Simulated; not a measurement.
# The hydrogen interstitial H_i (4-fold void) in YPO4 (I4_1/amd) at charge +1

One charge state (+1) of a hydrogen interstitial in YPO4 (I4_1/amd), run in a cell of 192 host atoms with 1 H put in.

Program: an electronic-structure code. Level of theory: plane-wave PAW DFT, LDA; relaxation and single points of a defect supercell at fixed charge in a uniform background. Results are calculated unless marked as measured.

## 1. The structure

The cell holds 193 atoms: 32 Y, 32 P, 128 O and 1 H. Its edges and angles: a = 13.624 Å, b = 13.624 Å, c = 11.923 Å, α = 90.0°, β = 90.0°, γ = 90.0°. It derives from YPO4 (space group I4_1/amd). Nearest the centre at fractional (0.598, 0.375, 0.562): H193 at 0.00 Å, O115 at 1.92 Å, O129 at 1.92 Å, O137 at 1.92 Å, O181 at 1.92 Å, Y123 at 2.29 Å, Y169 at 2.29 Å, O112 at 2.73 Å. The cell carries charge +1.

The host's dielectric constants go in as inputs: (3.21, 3.21, 3.63) for the electrons alone, (8.66, 8.66, 9.87) with the ions, from a response run on this crystal (DFPT, PBEsol) at that run's own cell.

The cell's shortest repeat is 11.9 Å.

## 2. Relaxation, LDA

Random displacements of about 0.05 Å break the site symmetry at the start, so that the relaxation can reach a distorted minimum if there is one. Forces are taken at the zone centre alone. The cell holds 1 electron fewer than the neutral one, with a uniform background that keeps it neutral on the whole.

The input, qp1.relax_smeared/input.yaml:

```yaml
crystal:
  lattice:
    - [6.81200322, 0.0, 0.0]
    - [0.0, 6.81200322, 0.0]
    - [0.0, 0.0, 5.96132021]
  atoms:
    - { symbol: "Y", position: [0.0, 0.0, 0.0] }
    - { symbol: "Y", position: [0.5, 0.5, 0.5] }
    - { symbol: "Y", position: [0.0, 0.5, 0.25] }
    - { symbol: "Y", position: [0.5, 0.0, 0.75] }
    - { symbol: P, position: [0.0, 0.5, 0.75] }
    - { symbol: P, position: [0.5, 0.0, 0.25] }
    - { symbol: P, position: [0.0, 0.0, 0.5] }
    - { symbol: P, position: [0.5, 0.5, 0.0] }
    - { symbol: O, position: [0.0, 0.82377219, 0.33892027] }
    - { symbol: O, position: [0.5, 0.32377219, 0.83892027] }
    - { symbol: O, position: [0.17622781, 0.5, 0.58892027] }
    - { symbol: O, position: [0.67622781, 0.0, 0.08892027] }
    - { symbol: O, position: [0.32377219, 0.0, 0.08892027] }
    - { symbol: O, position: [0.82377219, 0.5, 0.58892027] }
    - { symbol: O, position: [0.0, 0.17622781, 0.33892027] }
    - { symbol: O, position: [0.5, 0.67622781, 0.83892027] }
    - { symbol: O, position: [0.32377219, 0.5, 0.16107973] }
    - { symbol: O, position: [0.82377219, 0.0, 0.66107973] }
    - { symbol: O, position: [0.0, 0.67622781, 0.91107973] }
    - { symbol: O, position: [0.5, 0.17622781, 0.41107973] }
    - { symbol: O, position: [0.0, 0.32377219, 0.91107973] }
    - { symbol: O, position: [0.5, 0.82377219, 0.41107973] }
    - { symbol: O, position: [0.17622781, 0.0, 0.66107973] }
    - { symbol: O, position: [0.67622781, 0.5, 0.16107973] }
  supercell: [2, 2, 2]
  defects:
    - { interstitial: { symbol: H, position: [0.598259, 0.375, 0.5625] } }
total_charge: 1
basis:
  ecutwfc: 420
  xc_grid: 2
hamiltonian:
  xc: lda
kpoints:
  mp_grid: { grid: [1, 1, 1] }
scf:
  occupations: { method: fermi_dirac, width: 0.01 }
  max_iter: 100
output:
  forces: true
  charged_corrections: { epsilon: [3.21, 3.21, 3.63], static_epsilon: [8.66, 8.66, 9.87] }
relax:
  f_tol: 0.01
  max_steps: 80
  random_displacement: { amplitude: 0.05, seed: 7 }
checkpoint:
  write: "../qp1.relax_smeared.run"
  compress: false
  write_wavefunctions: true
  write_every: 100000
```

Started as:

```
$ dft run input.yaml --threads 4 --pin off --max-ram 15073MiB --backend cpu --events-out ev --progress --plain --runs-dir out
```

Numbers of over 12 decimals in the logs are rounded to 6 here.

Output:

```text
[... repeated set-up lines and file paths are left out, and long positions are rounded to six places ...]
Engine: dft, aarch64-unknown-linux-gnu
Pseudopotentials: kind: paw
Pseudopotential: Y, paw, valence charge 11, recommended cutoff 420 eV (normal), Y.paw
Pseudopotential: P, paw, valence charge 5, recommended cutoff 420 eV (normal), P.paw
Pseudopotential: O, paw, valence charge 6, recommended cutoff 420 eV (normal), O.paw
Pseudopotential: H, paw, valence charge 1, recommended cutoff 420 eV (normal), H.paw
Functional definition: SPW92
  exchange = slater_x
  correlation = pw_c
Crystal: 193 atoms, lattice volume = 2213.004 Å³
Basis set: ecut = 420 eV, 43207 PW (Γ), exchange–correlation on 192×192×160 points (8 copies of the dense FFT grid, shifted against one another)
Bands: 833, of which v1, the nominal top of the filled ones, is band 640 counted from 1 (639 counted from 0)
Symmetry: 1 space group operations
k-points: 1
Non-local potential: Y, projectors of the file, l = 0: 3, l = 1: 2, l = 2: 2, l = 3: 1
Non-local potential: P, projectors of the file, l = 0: 2, l = 1: 2, l = 2: 2
Non-local potential: O, projectors of the file, l = 0: 2, l = 1: 2, l = 2: 1
Non-local potential: H, projectors of the file, l = 0: 2, l = 1: 1
PAW form: soft (Blöchl's): semilocal exchange-correlation on the pseudo side does not see the compensation charge
PAW frozen core: Y, regenerated for the run's functional, and the local potential with it (the file was generated under x = pbe(κ = 0.804, μ = 0.219515), c = pbe(β = 0.066725))
PAW frozen core: P, regenerated for the run's functional, and the local potential with it (the file was generated under x = pbe(κ = 0.804, μ = 0.219515), c = pbe(β = 0.066725))
PAW frozen core: O, regenerated for the run's functional, and the local potential with it (the file was generated under x = pbe(κ = 0.804, μ = 0.219515), c = pbe(β = 0.066725))
PAW one-centre angular grid: Y, 590 points (default); XC on 64 Gauss nodes
PAW one-centre angular grid: P, 110 points (default); XC on 64 Gauss nodes
PAW one-centre angular grid: O, 110 points (default); XC on 64 Gauss nodes
PAW one-centre angular grid: H, 110 points (default); XC on 64 Gauss nodes
Initial density: superposition of atomic densities (neutral atoms scaled as one to the charged cell's electrons: chi_scale 0, normalization atom), corrected by the library's trained network
Initial wavefunctions: pseudopotential atomic-orbital guess
Functional: x = slater, c = lda
SCF iter   1: F=—  HF=-214460.900671 eV  |F-HF|=—  |Δ(HF+E_count)|=         —  Δρ=1.52e-2  dr2=5.49e0  ethr=1.77e-3  ⟨swp⟩=6.0  Hψ=3864  notcnv=0  defer=138
preconditioner: auto → Resta (q_TF=auto, 2.490 Å⁻¹)  ε∞=3.7  [insulator: Δε(μ)=2.489 eV  Ē_g=16.658 eV  σ=0.010 eV  W_gap=1.00  n_scr=576 (ndim 8)  ℏωp=27.5 eV  f_vac=0.030  D(μ)=0.00/eV (n_scr^D=0)  ε∞_Penn≈3.7]
SCF iter   2: F=—  HF=-214459.424540 eV  |F-HF|=—  |Δ(HF+E_count)|=    1.48e0  Δρ=4.87e-3  dr2=5.60e-1  ethr=4.29e-4  ⟨swp⟩=3.0  Hψ=1352  notcnv=0  defer=188
SCF iter   3: F=—  HF=-214459.278754 eV  |F-HF|=—  |Δ(HF+E_count)|=   1.46e-1  Δρ=2.12e-3  dr2=1.17e-1  ethr=4.37e-5  ⟨swp⟩=5.0  Hψ=1044  notcnv=0  defer=188
SCF iter   4: F=—  HF=-214459.241738 eV  |F-HF|=—  |Δ(HF+E_count)|=   3.70e-2  Δρ=6.49e-4  dr2=7.96e-3  ethr=9.18e-6  ⟨swp⟩=4.0  Hψ=1451  notcnv=0  defer=188
SCF iter   5: F=—  HF=-214459.240464 eV  |F-HF|=—  |Δ(HF+E_count)|=   1.27e-3  Δρ=4.32e-4  dr2=3.52e-3  ethr=6.22e-7  ⟨swp⟩=2.0  Hψ=1256  notcnv=0  defer=188
SCF iter   6: F=—  HF=-214459.239611 eV  |F-HF|=—  |Δ(HF+E_count)|=   8.53e-4  Δρ=8.89e-5  dr2=1.69e-4  ethr=2.75e-7  ⟨swp⟩=2.0  Hψ=1253  notcnv=0  defer=188
SCF iter   7: F=—  HF=-214459.240216 eV  |F-HF|=—  |Δ(HF+E_count)|=   6.05e-4  Δρ=6.14e-5  dr2=7.16e-5  ethr=1.32e-8  ⟨swp⟩=3.0  Hψ=1507  notcnv=0  defer=188
SCF iter   8: F=—  HF=-214459.240201 eV  |F-HF|=—  |Δ(HF+E_count)|=   1.45e-5  Δρ=1.33e-5  dr2=4.51e-6  ethr=5.59e-9  ⟨swp⟩=2.0  Hψ=1238  notcnv=0  defer=188
SCF iter   9: F=-214459.240200 eV  HF=-214459.240201 eV  |F-HF|=3.62e-7  |Δ(HF+E_count)|=   3.88e-7  Δρ=5.91e-6  dr2=6.78e-7  ethr=1.95e-10  ⟨swp⟩=4.0  Hψ=2436  notcnv=0
SCF 1 converged in 9 iterations: F = -214459.240200 eV  dr2 = 6.78e-7
  greatest PAW one-centre occupation: 0.993 electrons in one spin orbital (limit 2), on the Y atom at site 147 (counted from 0), in its partial waves of l = 0
relax step   1: F+E_penalty+E_count = -214459.24020046 eV  Δ(F+E_penalty+E_count) = +0.000e0 eV  max|allowed force component| = 8.035e0 eV/Å  Δτ_max = 0.0000 Å  (9 SCF iters, dr2 threshold 2.50e-6 eV, accepted)
[... the SCF cycles and remarks between the steps are left out from here to the last step ...]
relax step   2: F+E_penalty+E_count = -214464.88113638 eV  Δ(F+E_penalty+E_count) = -5.641e0 eV  max|allowed force component| = 4.035e0 eV/Å  Δτ_max = 0.1979 Å  (7 SCF iters, dr2 threshold 1.00e-4 eV, accepted)
relax step   3: F+E_penalty+E_count = -214467.76026632 eV  Δ(F+E_penalty+E_count) = -2.879e0 eV  max|allowed force component| = 2.068e0 eV/Å  Δτ_max = 0.1950 Å  (7 SCF iters, dr2 threshold 1.00e-4 eV, accepted)
relax step   4: F+E_penalty+E_count = -214468.73986653 eV  Δ(F+E_penalty+E_count) = -9.796e-1 eV  max|allowed force component| = 8.966e-1 eV/Å  Δτ_max = 0.1919 Å  (6 SCF iters, dr2 threshold 1.00e-4 eV, accepted)
relax step   5: F+E_penalty+E_count = -214468.87592472 eV  Δ(F+E_penalty+E_count) = -1.361e-1 eV  max|allowed force component| = 4.249e0 eV/Å  Δτ_max = 0.1949 Å  (6 SCF iters, dr2 threshold 1.00e-4 eV, accepted)
relax step   6: F+E_penalty+E_count = -214469.12593272 eV  Δ(F+E_penalty+E_count) = -2.500e-1 eV  max|allowed force component| = 4.320e-1 eV/Å  Δτ_max = 0.2000 Å  (5 SCF iters, dr2 threshold 1.00e-4 eV, accepted)
relax step   7: F+E_penalty+E_count = -214469.17279704 eV  Δ(F+E_penalty+E_count) = -4.686e-2 eV  max|allowed force component| = 3.915e-1 eV/Å  Δτ_max = 0.0926 Å  (6 SCF iters, dr2 threshold 1.17e-5 eV, accepted)
relax step   8: F+E_penalty+E_count = -214469.17072215 eV  Δ(F+E_penalty+E_count) = +2.075e-3 eV  max|allowed force component| = 2.705e-1 eV/Å  Δτ_max = 0.0609 Å  (5 SCF iters, dr2 threshold 9.58e-6 eV, rejected (line search))
relax step   9: F+E_penalty+E_count = -214469.18241076 eV  Δ(F+E_penalty+E_count) = -9.614e-3 eV  max|allowed force component| = 5.535e-2 eV/Å  Δτ_max = 0.0304 Å  (7 SCF iters, accepted)
relax step  10: F+E_penalty+E_count = -214469.18500009 eV  Δ(F+E_penalty+E_count) = -2.589e-3 eV  max|allowed force component| = 5.063e-2 eV/Å  Δτ_max = 0.0319 Å  (6 SCF iters, dr2 threshold 1.91e-7 eV, accepted)
relax step  11: F+E_penalty+E_count = -214469.18494172 eV  Δ(F+E_penalty+E_count) = +5.837e-5 eV  max|allowed force component| = 6.513e-2 eV/Å  Δτ_max = 0.0237 Å  (6 SCF iters, dr2 threshold 1.60e-7 eV, rejected (line search))
relax step  12: F+E_penalty+E_count = -214469.18500015 eV  Δ(F+E_penalty+E_count) = -6.054e-8 eV  max|allowed force component| = 5.061e-2 eV/Å  Δτ_max = 0.0000 Å  (6 SCF iters, accepted)
relax step  13: F+E_penalty+E_count = -214469.18494318 eV  Δ(F+E_penalty+E_count) = +5.698e-5 eV  max|allowed force component| = 6.497e-2 eV/Å  Δτ_max = 0.0237 Å  (5 SCF iters, dr2 threshold 2.14e-6 eV, rejected (line search))
relax step  14: F+E_penalty+E_count = -214469.18567174 eV  Δ(F+E_penalty+E_count) = -6.716e-4 eV  max|allowed force component| = 2.482e-2 eV/Å  Δτ_max = 0.0116 Å  (6 SCF iters, accepted)
relax step  15: F+E_penalty+E_count = -214469.18566319 eV  Δ(F+E_penalty+E_count) = +8.555e-6 eV  max|allowed force component| = 6.195e-2 eV/Å  Δτ_max = 0.0042 Å  (5 SCF iters, dr2 threshold 1.48e-7 eV, rejected (line search))
relax step  16: F+E_penalty+E_count = -214469.18583067 eV  Δ(F+E_penalty+E_count) = -1.589e-4 eV  max|allowed force component| = 1.525e-2 eV/Å  Δτ_max = 0.0020 Å  (5 SCF iters, accepted)
relax step  17: F+E_penalty+E_count = -214469.18579140 eV  Δ(F+E_penalty+E_count) = +3.928e-5 eV  max|allowed force component| = 1.832e-2 eV/Å  Δτ_max = 0.0071 Å  (5 SCF iters, rejected (line search))
SCF iter   1: F=—  HF=-214469.185360 eV  |F-HF|=—  |Δ(HF+E_count)|=         —  Δρ=1.19e-4  dr2=1.35e-4  ethr=1.15e-7  ⟨swp⟩=5.0  Hψ=2193  notcnv=0  defer=180
SCF iter   2: F=—  HF=-214469.185343 eV  |F-HF|=—  |Δ(HF+E_count)|=   1.71e-5  Δρ=6.30e-5  dr2=3.56e-5  ethr=1.06e-8  ⟨swp⟩=2.0  Hψ=1294  notcnv=0  defer=180
SCF iter   3: F=—  HF=-214469.185927 eV  |F-HF|=—  |Δ(HF+E_count)|=   5.84e-4  Δρ=1.93e-5  dr2=6.20e-6  ethr=2.78e-9  ⟨swp⟩=2.0  Hψ=1261  notcnv=0  defer=180
SCF iter   4: F=—  HF=-214469.185926 eV  |F-HF|=—  |Δ(HF+E_count)|=   1.48e-6  Δρ=3.70e-6  dr2=2.48e-7  ethr=4.84e-10  ⟨swp⟩=3.0  Hψ=1132  notcnv=0  defer=180
SCF iter   5: F=-214469.185926 eV  HF=-214469.185926 eV  |F-HF|=5.12e-9  |Δ(HF+E_count)|=   2.33e-8  Δρ=8.69e-7  dr2=1.89e-8  ethr=7.81e-12  ⟨swp⟩=4.0  Hψ=2372  notcnv=0
SCF 18 converged in 5 iterations: F = -214469.185926 eV  dr2 = 1.89e-8
relax step  18: F+E_penalty+E_count = -214469.18592559 eV  Δ(F+E_penalty+E_count) = -9.491e-5 eV  max|allowed force component| = 9.504e-3 eV/Å  Δτ_max = 0.0035 Å  (5 SCF iters, accepted)
NSCF: frozen V_eff on 1 k-points
the band table was solved once a step of the walk had ended and its energy, with any forces and stress, was formed, with the checks that follow a solve (3217 applications of the Hamiltonian). They found nothing against the state; [...]
SCF converged after 5 iterations
Free energy (F): -214469.185926 eV
Harris-Foulkes:  -214469.185926 eV  (|F-HF|=5.12e-9)
Internal energy: -214469.185926 eV  (E = F + TS)
E sigma→0 (E₀):  -214469.185926 eV
Fermi energy:    9.822083 eV
--- Per-component energies (eV) ---
  E_band       = -4530.394619
  E_kinetic    = 35038.553416
  E_local      = -66761.391303  (includes V_loc(G=0)·N_el)
  E_nonlocal   = 9139.543989
  E_hartree    = 22702.099642
  E_xc         = -16907.821776
  E_vxc        = -20466.364662  (∫ρ·V_xc dr)
  E_paw        = -123377.602744  (= ΣΔE_a)
  E_vpaw       = -6885.267146  (= ΣTr[D̂ρ^β])
  E_aug_tail   = 0.328662  (compensation charges beyond the density's cutoff)
  E_ewald      = -74329.603756
  E_core_change = 26.707943  (= ΣΔE_core)
  E_smearing   = -0.000000  (= −TS)
  E_closure    = -0.000000  (closes the sum)
  E_deformation_potential = 16.935123  (in the stress; not in F)
  Σ components = -214469.185926   (vs F -214469.185926, Δ=0.00e0)
--- Forces (eV/Å), atoms counted from 1 ---
  atom   1  Y     -0.00009360     0.00039632     0.00051593
  atom   2  Y      0.00076849     0.00033064     0.00063150
  [... 109 atoms left out ...]
  atom 112  O      0.00022327     0.00066927    -0.00170633
  [... 2 atoms left out ...]
  atom 115  O      0.00035981     0.00049937     0.00007408
  [... 7 atoms left out ...]
  atom 123  Y     -0.00130901     0.00068310    -0.00013906
  [... 5 atoms left out ...]
  atom 129  O      0.00118313     0.00050670     0.00016000
  [... 7 atoms left out ...]
  atom 137  O      0.00070897     0.00104390    -0.00155889
  [... 4 atoms left out ...]
  atom 142  O     -0.00106598    -0.00218523    -0.00056923
  [... 26 atoms left out ...]
  atom 169  Y     -0.00215312     0.00009754     0.00124477
  [... 4 atoms left out ...]
  atom 174  P      0.00787979     0.00624243     0.00506616
  [... 6 atoms left out ...]
  atom 181  O     -0.00506306    -0.00950379     0.00037101
  [... 11 atoms left out ...]
  atom 193  H     -0.00236751     0.00274392    -0.00309918
  max |Σ_I F_I| component: 5.36e-5 eV/Å
--- Charged-cell corrections in eV (Makov–Payne, q = +1.000 e, ε = [8.660, 8.660, 9.870]) ---
  F (periodic)     = -214469.185926  (uncorrected; the corrections below are reported, never added to it)
  E_corr1          = +0.170975  (monopole, q²α_M/2ε̄L, of the cell on which ε is isotropic)
  F Makov-Payne    = -214469.014951  (F + E_corr1; no measured alignment; for a localised charge, not one spread in a band: unchecked)
  no potential alignment in this run, which stands beside a crystal: run the host's input off dft write-host-input, and read the two finished runs by dft place-levels (neither reads a slab, a wire or a sheet, whose cell leaves a vacuum)
--- Band table (eV) ---
  k-point 0: bands = ["-32.8013", "-32.7498", "-32.6597", "-32.6466", [... 825 left out ...] "16.7080", "16.7247", "16.7344", "16.7443"]
--- Relaxed structure (18 steps of the walk, 13 accepted, 0 SCFs on fresh bases) ---
  F+E_penalty+E_count = -214469.18592559 eV   max|allowed force component| = 9.504e-3 eV/Å
  atoms:
    - { symbol: Y, position: [-0.000478, -5.483814526334658e-5, 0.000204] }
    - { symbol: Y, position: [0.250341, 0.250081, 0.250088] }
    [... 109 atoms left out ...]
    - { symbol: O, position: [0.759506, 0.339420, 0.416094] }
    [... 2 atoms left out ...]
    - { symbol: O, position: [0.499781, 0.339963, 0.456168] }
    [... 7 atoms left out ...]
    - { symbol: Y, position: [0.497361, 0.249240, 0.625711] }
    [... 5 atoms left out ...]
    - { symbol: O, position: [0.498674, 0.411657, 0.668080] }
    [... 7 atoms left out ...]
    - { symbol: O, position: [0.663153, 0.273469, 0.577786] }
    [... 4 atoms left out ...]
    - { symbol: O, position: [0.765312, 0.409739, 0.711266] }
    [... 26 atoms left out ...]
    - { symbol: Y, position: [0.492635, 0.502005, 0.498772] }
    [... 4 atoms left out ...]
    - { symbol: P, position: [0.758303, 0.495296, 0.630457] }
    [... 6 atoms left out ...]
    - { symbol: O, position: [0.663025, 0.468637, 0.552944] }
    [... 11 atoms left out ...]
    - { symbol: H, position: [0.654763, 0.392771, 0.560769] }
```

Elapsed: 16 min, on 4 threads of Arm Neoverse V1, shared host; peak memory 5.1 GiB; 64 min of CPU time.

Step by step:

```tsv
step	energy less that of the first step (eV)	largest force component (eV/Å)
1	0.0000	8.0345
2	-5.6409	4.0352
3	-8.5201	2.0677
4	-9.4997	0.8966
5	-9.6357	4.2486
6	-9.8857	0.4320
7	-9.9326	0.3915
8	-9.9305	0.2705
9	-9.9422	0.0553
10	-9.9448	0.0506
11	-9.9447	0.0651
12	-9.9448	0.0506
13	-9.9447	0.0650
14	-9.9455	0.0248
15	-9.9455	0.0619
16	-9.9456	0.0152
17	-9.9456	0.0183
18	-9.9457	0.0095
```

Relaxation steps 8, 11, 13, 15, 17 were tried and not accepted.

The atoms that moved most (Å, from the sites as typed, ahead of the random displacement):

```tsv
atom	dx	dy	dz	length
H193	0.769	0.241	-0.021	0.806
O181	0.015	-0.429	0.101	0.441
O137	0.016	0.318	-0.033	0.320
O142	0.208	-0.031	0.068	0.221
P174	0.112	-0.066	0.064	0.145
O112	0.129	0.016	-0.041	0.136
O188	-0.108	-0.028	-0.062	0.128
O106	-0.094	0.014	0.047	0.106
```

The largest force component ends at 0.0095 eV/Å, within the tolerance of 0.01 eV/Å. The energy fell by 9.95 eV, counted from the randomly displaced start.

Neighbours of H193 at the end:

```tsv
atom	distance (Å)
O181	1.044
O137	1.642
P174	2.152
O112	2.354
O142	2.354
P128	2.438
O129	2.495
O115	2.556
```

Among the atoms that came to bonding distance: O181–H193 1.04 Å (from 1.92).

[end of part 1 of 2]

[Logs are printed without paths, hosts, clocks, repeated set-up lines and the standing remarks that a program may print on its own settings, such as how far it seeks lower states.]

[Hosts, paths, dates, database ids (printed as entryN), source tags and the programs' standing remarks are cut or masked in the printed files.]

[A defect's name tells the site on which it was built; relaxed atoms can leave that site.]

[For some hosts the program warned that the k-mesh of the response run may be too coarse for force constants and the static dielectric constant; such warnings are not shown here.]
